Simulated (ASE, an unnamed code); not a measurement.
## How settings change the result for I4/mmm (COD entry) LuAl8Fe4, displaced supercell (78 atoms)

Aim: see how far forces, energy and pressure of I4/mmm (COD entry) LuAl8Fe4, displaced supercell (78 atoms) move when the settings change, and what each change costs. A setting counts as converged where the r.m.s. difference of forces stays under 1 % of the r.m.s. force.

Program: the unnamed code. Level of theory: Kohn-Sham DFT, PBE, PAW (set soft_2), plane waves. Results are calculated unless marked as measured.

## 1. Set-up

The cell holds 78 atoms: 6 Lu, 48 Al and 24 Fe. Its edges and angles: a = 8.726 Å, b = 8.726 Å, c = 15.132 Å, α = 90.0°, β = 90.0°, γ = 90.0°. It derives from LuAl8Fe4 (I4/mmm, COD entry), repeated 1×1×3. I4/mmm (COD entry) LuAl8Fe4 (cell 8.726, 8.726, 5.044, 90, 90, 90), 1 x 1 x 3 conventional cells; every coordinate displaced by a Gaussian of 0.03 Å.

Limits known from the start: Spin–orbit coupling is left out, which matters for the levels of the heavy elements.

## 2. Plane-wave single point

This run is the reference for what follows, at a cutoff of 420 eV.

The input, input.yaml:

```yaml
crystal:
  lattice:
    - [8.7256, 0.0, 0.0]
    - [0.0, 8.7256, 0.0]
    - [0.0, 0.0, 15.1323]
  atoms:
    - { symbol: Lu, position: [0.00513, 0.9991, 0.00158] }
    - { symbol: Lu, position: [0.50053, 0.50828, 0.16523] }
    - { symbol: Al, position: [0.28075, 0.50159, 0.99476] }
    - { symbol: Al, position: [0.71462, 0.50218, 0.99672] }
    - { symbol: Al, position: [0.49785, 0.28312, 0.99683] }
    - { symbol: Al, position: [0.50467, 0.71694, 0.00422] }
    - { symbol: Al, position: [0.77933, 0.99564, 0.16714] }
    - { symbol: Al, position: [0.21899, 0.00044, 0.16608] }
    - { symbol: Al, position: [0.99927, 0.77719, 0.16747] }
    - { symbol: Al, position: [0.99682, 0.21763, 0.16851] }
    - { symbol: Al, position: [0.83789, 0.49726, 0.16534] }
    - { symbol: Al, position: [0.15313, 0.50227, 0.16756] }
    - { symbol: Al, position: [0.50731, 0.83546, 0.16882] }
    - { symbol: Al, position: [0.49389, 0.15722, 0.17086] }
    - { symbol: Al, position: [0.33911, 0.99182, 0.99855] }
    - { symbol: Al, position: [0.66082, 0.99968, 0.99876] }
    - { symbol: Al, position: [0.9974, 0.33862, 0.9999] }
    - { symbol: Al, position: [0.00379, 0.66033, 0.99836] }
    - { symbol: Fe, position: [0.75198, 0.75046, 0.24859], spin: 2.3 }
    - { symbol: Fe, position: [0.24896, 0.24493, 0.24976], spin: 2.3 }
    - { symbol: Fe, position: [0.24953, 0.75268, 0.25146], spin: 2.3 }
    - { symbol: Fe, position: [0.75211, 0.24807, 0.25179], spin: 2.3 }
    - { symbol: Fe, position: [0.24931, 0.75202, 0.08458], spin: 2.3 }
    - { symbol: Fe, position: [0.75044, 0.25396, 0.0808], spin: 2.3 }
    - { symbol: Fe, position: [0.74888, 0.74788, 0.08389], spin: 2.3 }
    - { symbol: Fe, position: [0.24541, 0.2499, 0.08113], spin: 2.3 }
    - { symbol: Lu, position: [0.99745, 0.00742, 0.33582] }
    - { symbol: Lu, position: [0.49872, 0.49982, 0.50144] }
    - { symbol: Al, position: [0.27843, 0.49965, 0.3332] }
    - { symbol: Al, position: [0.72294, 0.50127, 0.3332] }
    - { symbol: Al, position: [0.49856, 0.2735, 0.33273] }
    - { symbol: Al, position: [0.49467, 0.72188, 0.33175] }
    - { symbol: Al, position: [0.77548, 0.00105, 0.49894] }
    - { symbol: Al, position: [0.21888, 0.99955, 0.50468] }
    - { symbol: Al, position: [0.00189, 0.78075, 0.50176] }
    - { symbol: Al, position: [0.99532, 0.21638, 0.49707] }
    - { symbol: Al, position: [0.83769, 0.50361, 0.50257] }
    - { symbol: Al, position: [0.15785, 0.49677, 0.49994] }
    - { symbol: Al, position: [0.49504, 0.84062, 0.50144] }
    - { symbol: Al, position: [0.49939, 0.16075, 0.50106] }
    - { symbol: Al, position: [0.3411, 0.99531, 0.32927] }
    - { symbol: Al, position: [0.65922, 0.00191, 0.334] }
    - { symbol: Al, position: [0.99487, 0.34091, 0.33266] }
    - { symbol: Al, position: [0.9964, 0.65326, 0.33081] }
    - { symbol: Fe, position: [0.74919, 0.7512, 0.58548], spin: 2.3 }
    - { symbol: Fe, position: [0.2541, 0.25464, 0.57997], spin: 2.3 }
    - { symbol: Fe, position: [0.25457, 0.74931, 0.58792], spin: 2.3 }
    - { symbol: Fe, position: [0.75107, 0.24744, 0.58156], spin: 2.3 }
    - { symbol: Fe, position: [0.24239, 0.74804, 0.41707], spin: 2.3 }
    - { symbol: Fe, position: [0.75035, 0.25507, 0.41716], spin: 2.3 }
    - { symbol: Fe, position: [0.75346, 0.74429, 0.41546], spin: 2.3 }
    - { symbol: Fe, position: [0.25411, 0.25295, 0.41739], spin: 2.3 }
    - { symbol: Lu, position: [0.00099, 0.00173, 0.67] }
    - { symbol: Lu, position: [0.50838, 0.50921, 0.83167] }
    - { symbol: Al, position: [0.28564, 0.50086, 0.66701] }
    - { symbol: Al, position: [0.72132, 0.4994, 0.6664] }
    - { symbol: Al, position: [0.50508, 0.27439, 0.67053] }
    - { symbol: Al, position: [0.50367, 0.71977, 0.66272] }
    - { symbol: Al, position: [0.77714, 0.00038, 0.83527] }
    - { symbol: Al, position: [0.22088, 0.00069, 0.8356] }
    - { symbol: Al, position: [0.99851, 0.78388, 0.82841] }
    - { symbol: Al, position: [0.99864, 0.21447, 0.83416] }
    - { symbol: Al, position: [0.84157, 0.4974, 0.83226] }
    - { symbol: Al, position: [0.16027, 0.49775, 0.8326] }
    - { symbol: Al, position: [0.49718, 0.84338, 0.82961] }
    - { symbol: Al, position: [0.50321, 0.15582, 0.83336] }
    - { symbol: Al, position: [0.33998, 0.0052, 0.66484] }
    - { symbol: Al, position: [0.65938, 0.00417, 0.66652] }
    - { symbol: Al, position: [0.99138, 0.33885, 0.66733] }
    - { symbol: Al, position: [0.9953, 0.6612, 0.66281] }
    - { symbol: Fe, position: [0.74635, 0.74786, 0.91585], spin: 2.3 }
    - { symbol: Fe, position: [0.24584, 0.25189, 0.91629], spin: 2.3 }
    - { symbol: Fe, position: [0.24651, 0.75214, 0.91614], spin: 2.3 }
    - { symbol: Fe, position: [0.75246, 0.24255, 0.91438], spin: 2.3 }
    - { symbol: Fe, position: [0.25344, 0.7483, 0.75455], spin: 2.3 }
    - { symbol: Fe, position: [0.75242, 0.24888, 0.7497], spin: 2.3 }
    - { symbol: Fe, position: [0.75194, 0.7487, 0.74946], spin: 2.3 }
    - { symbol: Fe, position: [0.25164, 0.25149, 0.75096], spin: 2.3 }
magnetization:
  spin_polarized: true
kpoints:
  mp_grid: { grid: [2, 2, 1] }
hamiltonian:
  xc: pbe
scf:
  occupations: { method: fermi_dirac, width: 0.1 }
  lower_state_search: "off"
output:
  forces: true
  stress: true
  populations: true
  dos:
    method: { smearing: { sigma: 0.1 } }
    de: 0.1
    projected: { site_lists: { Al: [Al], Fe: [Fe], Lu: [Lu] } }
  eigenvalues: true
  write_density: true
  write_potential: true
  volumetric_format: npy
  elf: true
```

On the command line:

```sh
$ dft run input.yaml --threads 4 --pin off --max-ram 8192MiB --backend cpu --events-out ev --progress --plain --runs-dir out
```

Numbers of over 12 decimals in the logs are rounded to 6 here.

What it wrote:

```text
Lu: projections on atomic orbitals take those of the free atom [Kr 4d10] 4f14 5s2 5p6 5d1 6s2, of charge +0.00 (hamiltonian.pseudopotentials.projection_atoms); the dataset's partial waves leave at most 5.1e-5 of an orbital's norm unspanned inside its sphere
Engine: dft, aarch64-unknown-linux-gnu
Pseudopotentials: kind: paw
Pseudopotential: Lu, paw, valence charge 25, recommended cutoff 420 eV (normal), Lu.paw
Pseudopotential: Al, paw, valence charge 3, recommended cutoff 420 eV (normal), Al.paw
Pseudopotential: Fe, paw, valence charge 16, recommended cutoff 420 eV (normal), Fe.paw
Functional definition: PBE
  parameter kappa = 0.804
  parameter beta = 0.066725
  exchange = pbe_x(kappa = kappa, mu = beta*pi^2/3)
  correlation = pbe_c(beta = beta)
Crystal: 78 atoms, lattice volume = 1152.114 Å³
Basis set: ecut = 420 eV, 22571 PW (Γ), exchange–correlation on 120×120×216 points (8 copies of the dense FFT grid, shifted against one another)
Bands: 445, of which v1, the nominal top of the filled ones, is band 339 counted from 1 (338 counted from 0)
Symmetry: 1 space group operations
Space group: P1 (ITA 1), of the structure as read, at distance tolerance 1.0e-4 Å
Magnetic group: BNS 1.1 (UNI 1), of the structure as read, at distance tolerance 1.0e-4 Å
k-points: 4
Non-local potential: Lu, projectors of the file, l = 0: 3, l = 1: 2, l = 2: 2, l = 3: 3
Non-local potential: Al, projectors of the file, l = 0: 2, l = 1: 2, l = 2: 1
Non-local potential: Fe, projectors of the file, l = 0: 3, l = 1: 2, l = 2: 3, l = 3: 1
PAW form: soft (Blöchl's): semilocal exchange-correlation on the pseudo side does not see the compensation charge
PAW one-centre angular grid: Lu, 590 points (default); XC on 64 Gauss nodes
PAW one-centre angular grid: Al, 110 points (default); XC on 64 Gauss nodes
PAW one-centre angular grid: Fe, 590 points (default); XC on 64 Gauss nodes
Initial density: superposition of atomic densities (chi_scale 0.1, normalization cell, long waves kept (reshape's long-wave potential 0.01 eV rms))
Starting moments: Σ|m| = 55.2 μB on 24 of 78 sites
Initial wavefunctions: pseudopotential atomic-orbital guess
Functional: x = pbe(κ = 0.804, μ = 0.219515), c = pbe(β = 0.066725)
SCF iter   1: F=—  HF=-221771.395359 eV  |F-HF|=—  |Δ(HF+E_count)|=         —  Δρ=4.80e-2 (↑3.06e-2 ↓4.80e-2)  dr2=7.60e1  dr2_m=1.18e1  M=35.020 μB ∫|m|=41.401 μB  β_m=0.30  ethr=3.10e-3  ⟨swp⟩=9.4  Hψ=18284  notcnv=0  defer=35
preconditioner: auto → Kerker (q_TF=auto, 2.498 Å⁻¹)  [metal: Δε(μ)=0.005 eV  Ē_g=6.357 eV  σ=0.100 eV  W_gap=0.01  n_scr=304 (ndim 8)  ℏωp=22.9 eV  f_vac=0.000  D(μ)=39.55/eV (n_scr^D=296)]
spin=Collinear: Kerker preconditioning applied to the charge; magnetization (m = ρ↑ − ρ↓) channel mixes plain (no charge-response kernel on spin).
SCF iter   2: F=—  HF=-221766.607542 eV  |F-HF|=—  |Δ(HF+E_count)|=    4.79e0  Δρ=4.01e-2 (↑4.01e-2 ↓2.20e-2)  dr2=3.24e1  dr2_m=4.94e0  M=35.975 μB ∫|m|=43.438 μB  β_m=0.30  ethr=3.10e-3  ⟨swp⟩=3.1  Hψ=4857  notcnv=0  defer=365
SCF iter   3: F=—  HF=-221763.963337 eV  |F-HF|=—  |Δ(HF+E_count)|=    2.64e0  Δρ=2.86e-2 (↑2.22e-2 ↓2.86e-2)  dr2=3.29e1  dr2_m=3.81e0  M=34.117 μB ∫|m|=41.818 μB  β_m=0.30  ethr=3.10e-3  ⟨swp⟩=3.0  Hψ=5134  notcnv=0  defer=359
SCF iter   4: F=—  HF=-221761.187410 eV  |F-HF|=—  |Δ(HF+E_count)|=    2.78e0  Δρ=4.93e-2 (↑2.43e-2 ↓4.93e-2)  dr2=6.99e1  dr2_m=3.05e0  M=33.957 μB ∫|m|=41.921 μB  β_m=0.30  ethr=3.10e-3  ⟨swp⟩=3.6  Hψ=7361  notcnv=0  defer=356
SCF iter   5: F=—  HF=-221758.336111 eV  |F-HF|=—  |Δ(HF+E_count)|=    2.85e0  Δρ=9.33e-3 (↑7.49e-3 ↓9.33e-3)  dr2=9.10e-1  dr2_m=5.12e-1  M=34.829 μB ∫|m|=43.306 μB  β_m=0.30  ethr=3.10e-3  ⟨swp⟩=3.4  Hψ=4772  notcnv=0  defer=356
SCF iter   6: F=—  HF=-221758.426352 eV  |F-HF|=—  |Δ(HF+E_count)|=   9.02e-2  Δρ=7.28e-3 (↑6.26e-3 ↓7.28e-3)  dr2=5.49e-1  dr2_m=3.42e-1  M=34.440 μB ∫|m|=43.076 μB  β_m=0.30  ethr=1.34e-4  ⟨swp⟩=2.8  Hψ=7203  notcnv=0  defer=342
SCF iter   7: F=—  HF=-221758.432110 eV  |F-HF|=—  |Δ(HF+E_count)|=   5.76e-3  Δρ=5.48e-3 (↑5.37e-3 ↓5.48e-3)  dr2=1.91e-1  dr2_m=2.73e-1  M=33.991 μB ∫|m|=42.715 μB  β_m=0.30  ethr=8.10e-5  ⟨swp⟩=2.0  Hψ=4445  notcnv=0  defer=342
SCF iter   8: F=—  HF=-221758.484232 eV  |F-HF|=—  |Δ(HF+E_count)|=   5.21e-2  Δρ=5.35e-3 (↑4.57e-3 ↓5.35e-3)  dr2=3.38e-1  dr2_m=1.96e-1  M=33.756 μB ∫|m|=42.531 μB  β_m=0.30  ethr=2.82e-5  ⟨swp⟩=2.1  Hψ=5365  notcnv=0  defer=342
SCF iter   9: F=—  HF=-221758.511218 eV  |F-HF|=—  |Δ(HF+E_count)|=   2.70e-2  Δρ=3.73e-3 (↑3.39e-3 ↓3.73e-3)  dr2=2.04e-2  dr2_m=1.27e-1  M=33.580 μB ∫|m|=42.381 μB  β_m=0.30  ethr=2.82e-5  ⟨swp⟩=2.0  Hψ=4631  notcnv=0  defer=342
SCF iter  10: F=—  HF=-221758.533809 eV  |F-HF|=—  |Δ(HF+E_count)|=   2.26e-2  Δρ=3.17e-3 (↑2.68e-3 ↓3.17e-3)  dr2=4.19e-2  dr2_m=8.33e-2  M=33.471 μB ∫|m|=42.274 μB  β_m=0.30  ethr=3.01e-6  ⟨swp⟩=2.0  Hψ=5871  notcnv=0  defer=342
[...]
spin-set hold released at iteration 11 (site moments contracting): the magnetisation degrees of freedom join the quasi-Newton model from the next iteration; the mixer history was flushed
[...]
SCF iter  28: F=—  HF=-221758.576886 eV  |F-HF|=—  |Δ(HF+E_count)|=   1.95e-7  Δρ=1.32e-5 (↑1.08e-5 ↓1.32e-5)  dr2=6.57e-6  dr2_m=2.73e-7  M=32.694 μB ∫|m|=41.170 μB  β_m=0.37  ethr=4.89e-10  ⟨swp⟩=2.0  Hψ=5850  notcnv=0  defer=342
SCF iter  29: F=—  HF=-221758.576886 eV  |F-HF|=—  |Δ(HF+E_count)|=   5.71e-8  Δρ=1.80e-5 (↑8.93e-6 ↓1.80e-5)  dr2=9.52e-6  dr2_m=3.94e-7  M=32.694 μB ∫|m|=41.171 μB  β_m=0.28  ethr=4.89e-10  ⟨swp⟩=2.0  Hψ=5007  notcnv=0  defer=342
SCF iter  30: F=—  HF=-221758.576885 eV  |F-HF|=—  |Δ(HF+E_count)|=   3.84e-7  Δρ=7.83e-6 (↑5.30e-6 ↓7.83e-6)  dr2=1.54e-6  dr2_m=1.92e-7  M=32.694 μB ∫|m|=41.171 μB  β_m=0.27  ethr=4.89e-10  ⟨swp⟩=2.0  Hψ=4694  notcnv=0  defer=342
SCF iter  31: F=—  HF=-221758.576885 eV  |F-HF|=—  |Δ(HF+E_count)|=   7.24e-8  Δρ=7.87e-6 (↑6.81e-6 ↓7.87e-6)  dr2=2.54e-6  dr2_m=9.45e-8  M=32.694 μB ∫|m|=41.171 μB  β_m=0.21  ethr=2.26e-10  ⟨swp⟩=2.0  Hψ=4850  notcnv=0  defer=342
SCF iter  32: F=—  HF=-221758.576885 eV  |F-HF|=—  |Δ(HF+E_count)|=   6.57e-8  Δρ=3.70e-6 (↑2.68e-6 ↓3.70e-6)  dr2=9.96e-8  dr2_m=9.09e-8  M=32.694 μB ∫|m|=41.171 μB  β_m=0.40  ethr=1.47e-11  ⟨swp⟩=20.6  Hψ=39184  notcnv=0
SCF iter  33: F=—  HF=-221758.576885 eV  |F-HF|=—  |Δ(HF+E_count)|=   6.43e-8  Δρ=3.81e-6 (↑3.10e-6 ↓3.81e-6)  dr2=3.55e-7  dr2_m=5.24e-8  M=32.695 μB ∫|m|=41.171 μB  β_m=0.48  ethr=1.47e-11  ⟨swp⟩=8.8  Hψ=24161  notcnv=0
SCF iter  34: F=—  HF=-221758.576886 eV  |F-HF|=—  |Δ(HF+E_count)|=   1.69e-7  Δρ=1.15e-5 (↑6.04e-6 ↓1.15e-5)  dr2=4.13e-6  dr2_m=1.18e-7  M=32.694 μB ∫|m|=41.171 μB  β_m=0.33  ethr=1.47e-11  ⟨swp⟩=2.0  Hψ=6096  notcnv=0  recentre
SCF iter  35: F=—  HF=-221758.576886 eV  |F-HF|=—  |Δ(HF+E_count)|=   8.97e-8  Δρ=7.32e-6 (↑4.08e-6 ↓7.32e-6)  dr2=1.63e-6  dr2_m=4.90e-8  M=32.694 μB ∫|m|=41.171 μB  β_m=0.24  ethr=1.47e-11  ⟨swp⟩=2.0  Hψ=6104  notcnv=0
SCF iter  36: F=—  HF=-221758.576885 eV  |F-HF|=—  |Δ(HF+E_count)|=   7.30e-8  Δρ=2.13e-6 (↑1.26e-6 ↓2.13e-6)  dr2=1.13e-7  dr2_m=9.79e-9  M=32.694 μB ∫|m|=41.171 μB  β_m=0.21  ethr=1.47e-11  ⟨swp⟩=2.0  Hψ=5970  notcnv=0
SCF iter  37: F=-221758.576885 eV  HF=-221758.576885 eV  |F-HF|=7.10e-9  |Δ(HF+E_count)|=   4.45e-9  Δρ=1.09e-6 (↑8.09e-7 ↓1.09e-6)  dr2=1.64e-8  dr2_m=6.06e-9  M=32.694 μB ∫|m|=41.171 μB  ethr=1.47e-11  ⟨swp⟩=8.5  Hψ=23209  notcnv=0
SCF 1 converged in 37 iterations: F = -221758.576885 eV  dr2 = 1.64e-8
  greatest PAW one-centre occupation: 1.001 electrons in one spin orbital (limit 2), on the Fe atom at site 25 (counted from 0), in its partial waves of l = 1
SCF converged after 37 iterations
Magnetization: 32.6943 μB (355.3472 up, 322.6528 down)
Absolute magnetization: 41.1919 μB (∫|ρ↑−ρ↓|, with the PAW one-centre terms)
Spin contamination: 2.0432 ħ² per cell (⟨S²⟩ above its minimum at these occupations)
Per-site moments (μB) at R_I (Å): [(-0.052507, 1.202532), (-0.046332, 1.178088), (-0.030920, 1.031240), (-0.030269, 1.024603), (-0.033226, 1.043140), [...]
Free energy (F): -221758.576885 eV
Harris-Foulkes:  -221758.576885 eV  (|F-HF|=7.10e-9)
Internal energy: -221757.198888 eV  (E = F + TS)
E sigma→0 (E₀):  -221757.887887 eV
Entropy (-TS):   -1.377998 eV (-17.667 meV/atom)
Fermi energy:    11.746964 eV
--- Per-component energies (eV) ---
  E_band       = -6868.056965
  E_kinetic    = 12136.523014
  E_local      = -127566.898151  (includes V_loc(G=0)·N_el)
  E_nonlocal   = 9140.521462
  E_hartree    = 55638.091956
  E_xc         = -6085.965429
  E_vxc        = -6636.253723  (∫ρ·V_xc dr)
  E_paw        = -99458.939806  (= ΣΔE_a)
  E_vpaw       = -5218.168857  (= ΣTr[D̂ρ^β])
  E_aug_tail   = 0.019064  (compensation charges beyond the density's cutoff)
  E_ewald      = -65560.550998
  E_smearing   = -1.377998  (= −TS)
  E_closure    = 0.000000  (closes the sum)
  Σ components = -221758.576885   (vs F -221758.576885, Δ=0.00e0)
--- Forces (eV/Å), atoms counted from 1 ---
  atom   1  Lu    -0.35030279     0.02023094    -0.13344188
  atom   2  Lu    -0.24847305    -0.79091636     0.09175076
  atom   3  Al     0.02384654     0.02445870     0.56605225
  atom   4  Al     0.35869780    -0.36649745     0.21254611
  atom   5  Al     0.06331808    -0.20642491     0.33454660
  atom   6  Al    -0.61387590     0.26299011    -0.58642983
  atom   7  Al     0.05647942     0.49417244    -0.10528726
  atom   8  Al    -0.09949372    -0.13399575    -0.03377764
  atom   9  Al     0.06863599     0.22489065    -0.11710535
  atom  10  Al     0.14142682     0.01313839    -0.23965754
  atom  11  Al    -0.07092220     0.05908615    -0.04946609
  atom  12  Al     0.54251369    -0.22424806    -0.17572377
  atom  13  Al    -0.48063443     0.44741650    -0.15078827
  atom  14  Al     0.38103274     0.37759061    -0.54076948
[...]
atom  77  Fe    -0.26922662     0.19495545     0.08700510
  atom  78  Fe    -0.16187604    -0.05355990    -0.20682588
  max |Σ_I F_I| component: 1.24e-5 eV/Å
--- Stress (GPa, compression-positive) ---
       -2.333727      -0.041516       0.089903
       -0.041516      -2.346681      -0.029327
        0.089903      -0.029327      -2.386036
  P = ⅓ Tr σ = -2.3555 GPa (-23.555 kbar)
--- Band table (eV; the first three rows and the last of 8) ---
  k-point 0 ↑: bands = ["-75.7498", "-75.7397", "-75.7273", "-75.7230", [... 429 levels ...], "16.3418", "16.3611", "16.4388", "16.6880", "16.7161", "16.9919", "17.0038", "17.0172", "17.0493", "17.1891", "17.2869", "17.3170"]
[...]
--- Löwdin populations: 78 sites ---
  site symbol       q [e]    m [muB]
     0     Lu     24.8426    -0.1158
     1     Lu     24.8322    -0.1103
     2     Al      3.1423    -0.0602
[...]
77     Fe     15.5863     1.5634
  spilling = 0.006814 (of n_electrons = 678.000000)
```

Run time: 7.7 min. Hardware: 4 threads of Arm Neoverse V2, shared host; peak memory 6 GiB; 30 min of CPU time.

Reading the cycles: dr2 is the Hartree energy of the density residual (eV), the measure of convergence; HF is the Harris–Foulkes estimate of the energy, which meets the free energy F at convergence.

The program notes that it cut back its work space to fit the memory limit.

Read from the output:

* free energy: -221758.5769 eV
* free energy per atom: -2843.0587 eV/atom
* SCF cycles: 37
* pressure: -2.355 GPa
* r.m.s. force component: 0.2821 eV/Å
* longest force: 0.9103 eV/Å
* Fermi energy: 11.75 eV
* levels partly filled by over 2 per cent: 146
* total moment: 32.69 μB
* absolute moment: 41.19 μB
* spilling of the projection: 0.006814

The r.m.s. force component of 0.28 eV/Å and the pressure of -2.4 GPa set the scale for the differences below.

[end of part 1 of 3]

[Logs are printed without paths, hosts, clocks, repeated set-up lines and the standing remarks that a program may print on its own settings, such as how far it seeks lower states.]

[Hosts, paths, dates, database ids (printed as entryN), source tags and the programs' standing remarks are cut or masked in the printed files.]
